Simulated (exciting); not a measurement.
Consider Al2O3, space group P-6m2.

```xyz
5
Lattice="2.8843 0.0000 0.0000 -1.4422 2.4979 0.0000 0.0000 0.0000 9.3368" Properties=species:S:1:pos:R:3 pbc="T T T"
Al    0.0000    0.0000    7.9363
Al    0.0000    0.0000    1.4004
O     0.0000    1.6653    7.2610
O     1.4422    0.8326    0.0000
O     0.0000    1.6653    2.0757
```

Absorber: atom 4, with 6 Al at 2.18 Å (trigonal prismatic, site symmetry -6m2). Method: exciting, all-electron LAPW+lo, LDA, exchange and screened direct term (singlet BSE), 6×6×1 shifted k points, 25 conduction bands, |G+q| up to 3 bohr⁻¹, full RPA screening with nempty = 50, Lorentzian half width 0.45 eV.

Question: Predict the O K near-edge structure at this level.

Bound core exciton? Yes on this mesh: the first bright state (over 5 % of the brightest) lies at -0.60 eV from the Kohn–Sham onset and at -0.92 eV from the lowest bare transition of its own mesh; weaker or dark states reach down to -1.45 eV. Maxima (height): -0.3 eV (1.28), 2.6 eV (0.84), 5.0 eV (0.94) and 9.6 eV (0.27).

Energy from the Kohn–Sham onset, core level to the lowest empty state found on the meshes used; Im ε in relative units:

```tsv
E (eV)	Im ε
-4.5	0.03
-4.0	0.04
-3.5	0.05
-3.0	0.06
-2.5	0.09
-2.0	0.13
-1.5	0.24
-1.0	0.53
-0.5	1.18
0.0	1.20
0.5	1.05
1.0	0.81
1.5	0.62
2.0	0.72
2.5	0.83
3.0	0.76
3.5	0.52
4.0	0.50
4.5	0.60
5.0	0.93
5.5	0.60
6.0	0.38
6.5	0.29
7.0	0.24
7.5	0.22
8.0	0.21
8.5	0.23
9.0	0.25
9.5	0.27
10.0	0.25
10.5	0.16
11.0	0.11
11.5	0.08
12.0	0.07
12.5	0.07
13.0	0.07
13.5	0.06
14.0	0.04
14.5	0.04
15.0	0.05
15.5	0.06
16.0	0.07
16.5	0.07
17.0	0.06
17.5	0.07
18.0	0.10
18.5	0.11
19.0	0.12
```

With 36 k points the binding energies are rough, and fine structure above the first lines is partly noise of the mesh. The kernel cutoff is low for a compact core orbital, so the effect of exchange is a lower bound. The zero comes from the unshifted 6×6×2 ground-state mesh; it is exact only where the band minimum lies on that mesh. The Kohn–Sham onset, 505 eV, is no photon energy: the scale needs a rigid shift. No quasiparticle correction widens the gap or stretches the bands. Vibrations and energy-dependent lifetimes are left out. The structure is a Materials Project entry, computed there, and may be a hypothetical form.

Wall times in the study that this comes from, which may hold more runs than are used here (exciting, LDA, LAPW, Al2O3, 5 atoms), all on 2 MPI ranks of Arm Neoverse V1, shared host:

| run | k-mesh | empty bands | runs | wall time |
| --- | --- | --- | --- | --- |
| SCF | 6×6×2 | – | 2 | 4.3 to 4.7 min each |
| core-level BSE | 6×6×1 | 25 | 1 | 20 min |

Each time is that of one step. Some steps read the files of earlier runs, which need not all be listed here.

[Banner, clock and machine lines of the logs are left out without a mark of their own.]

[Logs are printed without paths, hosts, clocks, repeated set-up lines and the standing remarks that a program may print on its own settings, such as how far it seeks lower states.]

[Hosts, paths, dates, database ids (printed as entryN), source tags and the programs' standing remarks are cut or masked in the printed files.]
